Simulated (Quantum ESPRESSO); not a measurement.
# Phonon transport in BP (F-43m) with pw.x and phono3py, part 4 of 5

Wanted: κ(T) of BP with its sensitivity to mesh, solver and scattering.

Quantum ESPRESSO 7.5; DFT PBE, scalar-relativistic, plane waves, GBRV ultrasoft pseudopotentials.

So far. Step 3 (Relaxation): After the last step pw.x solved the final cell once more on a basis chosen for it, which moves the energy without moving the atoms. Step 4 (Ground state at this cell): On a basis chosen for the relaxed cell the pressure is 0.053 GPa, small enough for phonons. The relaxed cell has a = 4.547 Å (conventional setting).

### Step 5. Born charges and dielectric tensor

In a polar crystal the Born charges and ε∞ give the long-range dipole term that a finite supercell misses. They are those of this k-mesh and were not tested on a denser one; where the gap is small they converge slowly, and the LO modes with them.

The input, ph.in:

```
phonons
&inputph
   prefix = 'x'
   outdir = './tmp'
   fildyn = 'x.dyn'
   tr2_ph = 1.0d-18
   epsil = .true.
/
0.000000000 0.000000000 0.000000000
```

The input, scf.in:

```
&control
   calculation = 'scf'
   prefix = 'x'
   outdir = './tmp'
   pseudo_dir = './pseudo'
   tprnfor = .true.
   tstress = .true.
/
&system
   ibrav = 0
   nat = 2
   ntyp = 2
   ecutwfc = 40.0
   ecutrho = 240.0
   occupations = 'fixed'
   nbnd = 6
/
&electrons
   conv_thr = 1.0d-12
   mixing_beta = 0.7
   electron_maxstep = 100
/
ATOMIC_SPECIES
 B      10.8100  B.upf
 P      30.9738  P.upf
CELL_PARAMETERS angstrom
     0.000000000    2.273000000    2.273000000
     2.273000000    0.000000000    2.273000000
     2.273000000    2.273000000    0.000000000
ATOMIC_POSITIONS crystal
 B      0.000000000   0.000000000   0.000000000
 P      0.250000000   0.250000000   0.250000000
K_POINTS automatic
 12 12 12 0 0 0
```

The run is started by

```console
$ OMP_NUM_THREADS=1 mpirun -n 8 ph.x -nk 8 -in ph.in > ph.out
```

What it wrote:

```text
[banner, memory and clock lines left out]
Program PHONON v.7.5

     ./tmp/x.save/

     IMPORTANT: XC functional enforced from input :
     Exchange-correlation= PBE
                           (   1   4   3   4   0   0   0)
     Any further DFT definition will be discarded
     Please, verify this is what you really want

     G-vector sticks info

     Reading collected, re-writing distributed wavefunctions in ./tmp/

     Number and degeneracy of irreps per q-point
       N         xq(1)         xq(2)         xq(3)   N irreps
       1   0.000000000   0.000000000   0.000000000       2
        3   3

     Calculation of q =    0.0000000   0.0000000   0.0000000

     phonons

     bravais-lattice index     =            0
     lattice parameter (alat)  =       6.0745  a.u.
     unit-cell volume          =     158.4984 (a.u.)^3
     number of atoms/cell      =            2
     number of atomic types    =            2
     kinetic-energy cut-off    =      40.0000  Ry
     charge density cut-off    =     240.0000  Ry
     convergence threshold     =      1.0E-18
     beta                      =       0.7000
     number of iterations used =            4
     Exchange-correlation= PBE
                           (   1   4   3   4   0   0   0)

     celldm(1)=    6.07454  celldm(2)=    0.00000  celldm(3)=    0.00000
     celldm(4)=    0.00000  celldm(5)=    0.00000  celldm(6)=    0.00000

     crystal axes: (cart. coord. in units of alat)
               a(1) = (  0.0000  0.7071  0.7071 )
               a(2) = (  0.7071  0.0000  0.7071 )
               a(3) = (  0.7071  0.7071  0.0000 )

     reciprocal axes: (cart. coord. in units 2 pi/alat)
               b(1) = ( -0.7071  0.7071  0.7071 )
               b(2) = (  0.7071 -0.7071  0.7071 )
               b(3) = (  0.7071  0.7071 -0.7071 )

     Atoms inside the unit cell:

     Cartesian axes

     site n.  atom      mass           positions (alat units)
        1  B      10.8100   tau(    1) = (    0.00000    0.00000    0.00000  )
        2  P      30.9738   tau(    2) = (    0.35355    0.35355    0.35355  )

     Computing dynamical matrix for
                    q = (   0.0000000   0.0000000   0.0000000 )

     25 Sym.Ops. (with q -> -q+G )

     G cutoff =  224.3252  (   9841 G-vectors)     FFT grid: ( 30, 30, 30)
     G cutoff =  149.5501  (   5521 G-vectors)  smooth grid: ( 25, 25, 25)
     number of k points=    72
                       cart. coord. in units 2pi/alat
        k(    1) = (   0.0000000   0.0000000   0.0000000), wk =   0.0011574
        k(    2) = (   0.0589256   0.0589256  -0.0589256), wk =   0.0092593
        k(    3) = (   0.1178511   0.1178511  -0.1178511), wk =   0.0092593
        k(    4) = (   0.1767767   0.1767767  -0.1767767), wk =   0.0092593
        k(    5) = (   0.2357023   0.2357023  -0.2357023), wk =   0.0092593
        k(    6) = (   0.2946278   0.2946278  -0.2946278), wk =   0.0092593
        k(    7) = (  -0.3535534  -0.3535534   0.3535534), wk =   0.0046296
        k(    8) = (   0.1178511   0.0000000  -0.0000000), wk =   0.0069444
        k(    9) = (   0.1767767   0.0589256  -0.0589256), wk =   0.0277778
        k(   10) = (   0.2357023   0.1178511  -0.1178511), wk =   0.0277778
        k(   11) = (   0.2946278   0.1767767  -0.1767767), wk =   0.0277778
        k(   12) = (   0.3535534   0.2357023  -0.2357023), wk =   0.0277778
        k(   13) = (  -0.2946278  -0.4124790   0.4124790), wk =   0.0277778
        k(   14) = (  -0.2357023  -0.3535534   0.3535534), wk =   0.0277778
        k(   15) = (  -0.1767767  -0.2946278   0.2946278), wk =   0.0277778
        k(   16) = (  -0.1178511  -0.2357023   0.2357023), wk =   0.0277778
[...]
k(   65) = (  -0.2357023  -0.4714045   0.7071068), wk =   0.0277778
        k(   66) = (  -0.1767767  -0.4124790   0.6481812), wk =   0.0555556
        k(   67) = (  -0.1178511  -0.3535534   0.5892557), wk =   0.0277778
        k(   68) = (  -0.1178511  -0.4714045   0.7071068), wk =   0.0277778
        k(   69) = (  -0.0589256  -0.4124790   0.6481812), wk =   0.0555556
        k(   70) = (   0.0000000  -0.3535534   0.5892557), wk =   0.0277778
        k(   71) = (  -0.7071068   0.2357023   0.0000000), wk =   0.0138889
        k(   72) = (  -0.7071068   0.3535534   0.0000000), wk =   0.0069444

     PseudoPot. # 1 for B  read from file:
     ./pseudo/B.upf
     Pseudo is Ultrasoft + core correction, Zval =  3.0
     Using radial grid of  781 points,  4 beta functions with:
                l(1) =   0
                l(2) =   0
                l(3) =   1
                l(4) =   1
     Q(r) pseudized with  8 coefficients,  rinner =    1.100   1.100   1.100

     PseudoPot. # 2 for P  read from file:
     ./pseudo/P.upf
     Pseudo is Ultrasoft + core correction, Zval =  5.0
     Using radial grid of  903 points,  6 beta functions with:
                l(1) =   0
                l(2) =   0
                l(3) =   1
                l(4) =   1
                l(5) =   2
                l(6) =   2
     Q(r) pseudized with  8 coefficients,  rinner =    1.300   1.300   1.300
                                                       1.300   1.300

     Mode symmetry, T_d (-43m)  point group:

     Electric field:
     Dielectric constant
     Born effective charges as d Force / d E

     Atomic displacements:
     There are    2 irreducible representations

     Representation     1      3 modes -  To be done

     Representation     2      3 modes -  To be done

     Alpha used in Ewald sum =   2.5000

     Electric Fields Calculation

      thresh= 1.000E-02 alpha_mix =  0.700 |ddv_scf|^2 =  1.785E-07

      thresh= 4.225E-05 alpha_mix =  0.700 |ddv_scf|^2 =  5.206E-09

      thresh= 7.215E-06 alpha_mix =  0.700 |ddv_scf|^2 =  4.194E-10

      thresh= 2.048E-06 alpha_mix =  0.700 |ddv_scf|^2 =  1.785E-12

      thresh= 1.336E-07 alpha_mix =  0.700 |ddv_scf|^2 =  5.705E-14

      thresh= 2.389E-08 alpha_mix =  0.700 |ddv_scf|^2 =  2.143E-16

      thresh= 1.464E-09 alpha_mix =  0.700 |ddv_scf|^2 =  8.161E-18

      thresh= 2.857E-10 alpha_mix =  0.700 |ddv_scf|^2 =  1.367E-19

     End of electric fields calculation

          Dielectric constant in cartesian axis

          (       9.177179847       0.000000000       0.000000000 )
          (       0.000000000       9.177179847      -0.000000000 )
          (       0.000000000       0.000000000       9.177179847 )

          Effective charges (d Force / dE) in cartesian axis without acoustic sum rule applied (asr)

           atom    1  B     Mean Z*:       -0.49219
      Ex  (       -0.49219       -0.00000        0.00000 )
      Ey  (       -0.00000       -0.49219       -0.00000 )
      Ez  (        0.00000        0.00000       -0.49219 )
           atom    2  P     Mean Z*:        0.49013
      Ex  (        0.49013       -0.00000        0.00000 )
      Ey  (        0.00000        0.49013        0.00000 )
      Ez  (        0.00000        0.00000        0.49013 )

          Effective charges Sum: Mean:       -0.00206
             -0.00206       -0.00000        0.00000
             -0.00000       -0.00206        0.00000
              0.00000        0.00000       -0.00206

          Effective charges (d Force / dE) in cartesian axis with asr applied:
           atom    1  B     Mean Z*:       -0.49116
      E*x (       -0.49116       -0.00000       -0.00000 )
      E*y (       -0.00000       -0.49116       -0.00000 )
      E*z (       -0.00000       -0.00000       -0.49116 )
           atom    2  P     Mean Z*:        0.49116
      E*x (        0.49116        0.00000        0.00000 )
      E*y (        0.00000        0.49116        0.00000 )
      E*z (        0.00000        0.00000        0.49116 )

     Representation #   1 modes #   1   2   3

     Self-consistent Calculation

      thresh= 1.000E-02 alpha_mix =  0.700 |ddv_scf|^2 =  7.511E-08

      thresh= 2.741E-05 alpha_mix =  0.700 |ddv_scf|^2 =  3.605E-09

      thresh= 6.004E-06 alpha_mix =  0.700 |ddv_scf|^2 =  2.162E-10

      thresh= 1.470E-06 alpha_mix =  0.700 |ddv_scf|^2 =  2.580E-13

      thresh= 5.079E-08 alpha_mix =  0.700 |ddv_scf|^2 =  1.772E-14

      thresh= 1.331E-08 alpha_mix =  0.700 |ddv_scf|^2 =  7.560E-17

      thresh= 8.695E-10 alpha_mix =  0.700 |ddv_scf|^2 =  3.387E-18

      thresh= 1.840E-10 alpha_mix =  0.700 |ddv_scf|^2 =  5.071E-20

     End of self-consistent calculation

     Convergence has been achieved

     Representation #   2 modes #   4   5   6

     Self-consistent Calculation

      thresh= 1.000E-02 alpha_mix =  0.700 |ddv_scf|^2 =  8.366E-08

      thresh= 2.892E-05 alpha_mix =  0.700 |ddv_scf|^2 =  2.776E-09

      thresh= 5.269E-06 alpha_mix =  0.700 |ddv_scf|^2 =  1.869E-10

      thresh= 1.367E-06 alpha_mix =  0.700 |ddv_scf|^2 =  1.759E-13

      thresh= 4.194E-08 alpha_mix =  0.700 |ddv_scf|^2 =  1.271E-14

      thresh= 1.127E-08 alpha_mix =  0.700 |ddv_scf|^2 =  3.345E-17

      thresh= 5.784E-10 alpha_mix =  0.700 |ddv_scf|^2 =  2.403E-18

      thresh= 1.550E-10 alpha_mix =  0.700 |ddv_scf|^2 =  1.995E-20

     End of self-consistent calculation

     Convergence has been achieved

     Number of q in the star =    1
     List of q in the star:
          1   0.000000000   0.000000000   0.000000000

          Dielectric constant in cartesian axis

          (       9.177179847       0.000000000       0.000000000 )
          (       0.000000000       9.177179847      -0.000000000 )
          (       0.000000000       0.000000000       9.177179847 )

          Effective charges (d Force / dE) in cartesian axis without acoustic sum rule applied (asr)

           atom    1  B     Mean Z*:       -0.49219
      Ex  (       -0.49219       -0.00000        0.00000 )
      Ey  (       -0.00000       -0.49219       -0.00000 )
      Ez  (        0.00000        0.00000       -0.49219 )
           atom    2  P     Mean Z*:        0.49013
      Ex  (        0.49013       -0.00000        0.00000 )
      Ey  (        0.00000        0.49013        0.00000 )
      Ez  (        0.00000        0.00000        0.49013 )

          Effective charges Sum: Mean:       -0.00206
             -0.00206       -0.00000        0.00000
             -0.00000       -0.00206        0.00000
              0.00000        0.00000       -0.00206

          Effective charges (d Force / dE) in cartesian axis with asr applied:
           atom    1  B     Mean Z*:       -0.49116
      E*x (       -0.49116       -0.00000       -0.00000 )
      E*y (       -0.00000       -0.49116       -0.00000 )
      E*z (       -0.00000       -0.00000       -0.49116 )
           atom    2  P     Mean Z*:        0.49116
      E*x (        0.49116        0.00000        0.00000 )
      E*y (        0.00000        0.49116        0.00000 )
      E*z (        0.00000        0.00000        0.49116 )

     Diagonalizing the dynamical matrix

     q = (    0.000000000   0.000000000   0.000000000 )

 **************************************************************************
     freq (    1) =       0.666670 [THz] =      22.237717 [cm-1]
     freq (    2) =       0.666670 [THz] =      22.237717 [cm-1]
     freq (    3) =       0.666670 [THz] =      22.237717 [cm-1]
     freq (    4) =      24.009968 [THz] =     800.886337 [cm-1]
     freq (    5) =      24.009968 [THz] =     800.886337 [cm-1]
     freq (    6) =      24.009968 [THz] =     800.886337 [cm-1]
 **************************************************************************

     Mode symmetry, T_d (-43m)  point group:

     freq (   1-   3) =         22.2  [cm-1]   --> T_2  G_15 P_4   I+R
     freq (   4-   6) =        800.9  [cm-1]   --> T_2  G_15 P_4   I+R
```

Run time: 14 s. Hardware: 8 MPI ranks of Arm Neoverse V2, shared host.

This step gave:

```
Γ frequencies : 22.24, 22.24, 22.24, 800.9, 800.9, 800.9 cm⁻¹ (negative: imaginary)
Γ symmetry    : T_2 G_15 P_4 I+R, T_2 G_15 P_4 I+R, T_2 G_15 P_4 I+R, T_2 G_15 P_4 I+R, T_2 G_15 P_4 I+R, T_2 G_15 P_4 I+R
```

ε∞:

```
9.18 0.00 0.00
0.00 9.18 0.00
0.00 0.00 9.18
```

Born charge (rows field, columns displacement), before the sum rule (e), principal values of the symmetric part by kind of site:

| atom | atoms with these values | low | middle | high | mean |
| --- | --- | --- | --- | --- | --- |
| B1 | 1 | -0.4922 | -0.4922 | -0.4922 | -0.4922 |
| P2 | 1 | 0.4901 | 0.4901 | 0.4901 | 0.4901 |

In full for B1:

```
-0.4922  0.0000  0.0000
 0.0000 -0.4922  0.0000
 0.0000  0.0000 -0.4922
```

The Born charges sum to zero within 0.0021 e; the rest is removed before use. Acoustic frequencies in this log differ from zero by the error of the sum rule, which ph.x does not impose.

(Part 4 of 5 ends here.)

[Logs are printed without paths, hosts, clocks, repeated set-up lines and the standing remarks that a program may print on its own settings, such as how far it seeks lower states.]

[Hosts, paths, dates, database ids (printed as entryN), source tags and the programs' standing remarks are cut or masked in the printed files.]

[A step with changed settings may run another functional than the one named; its input shows which.]

[Of the runs on displaced cells, only some may be shown.]
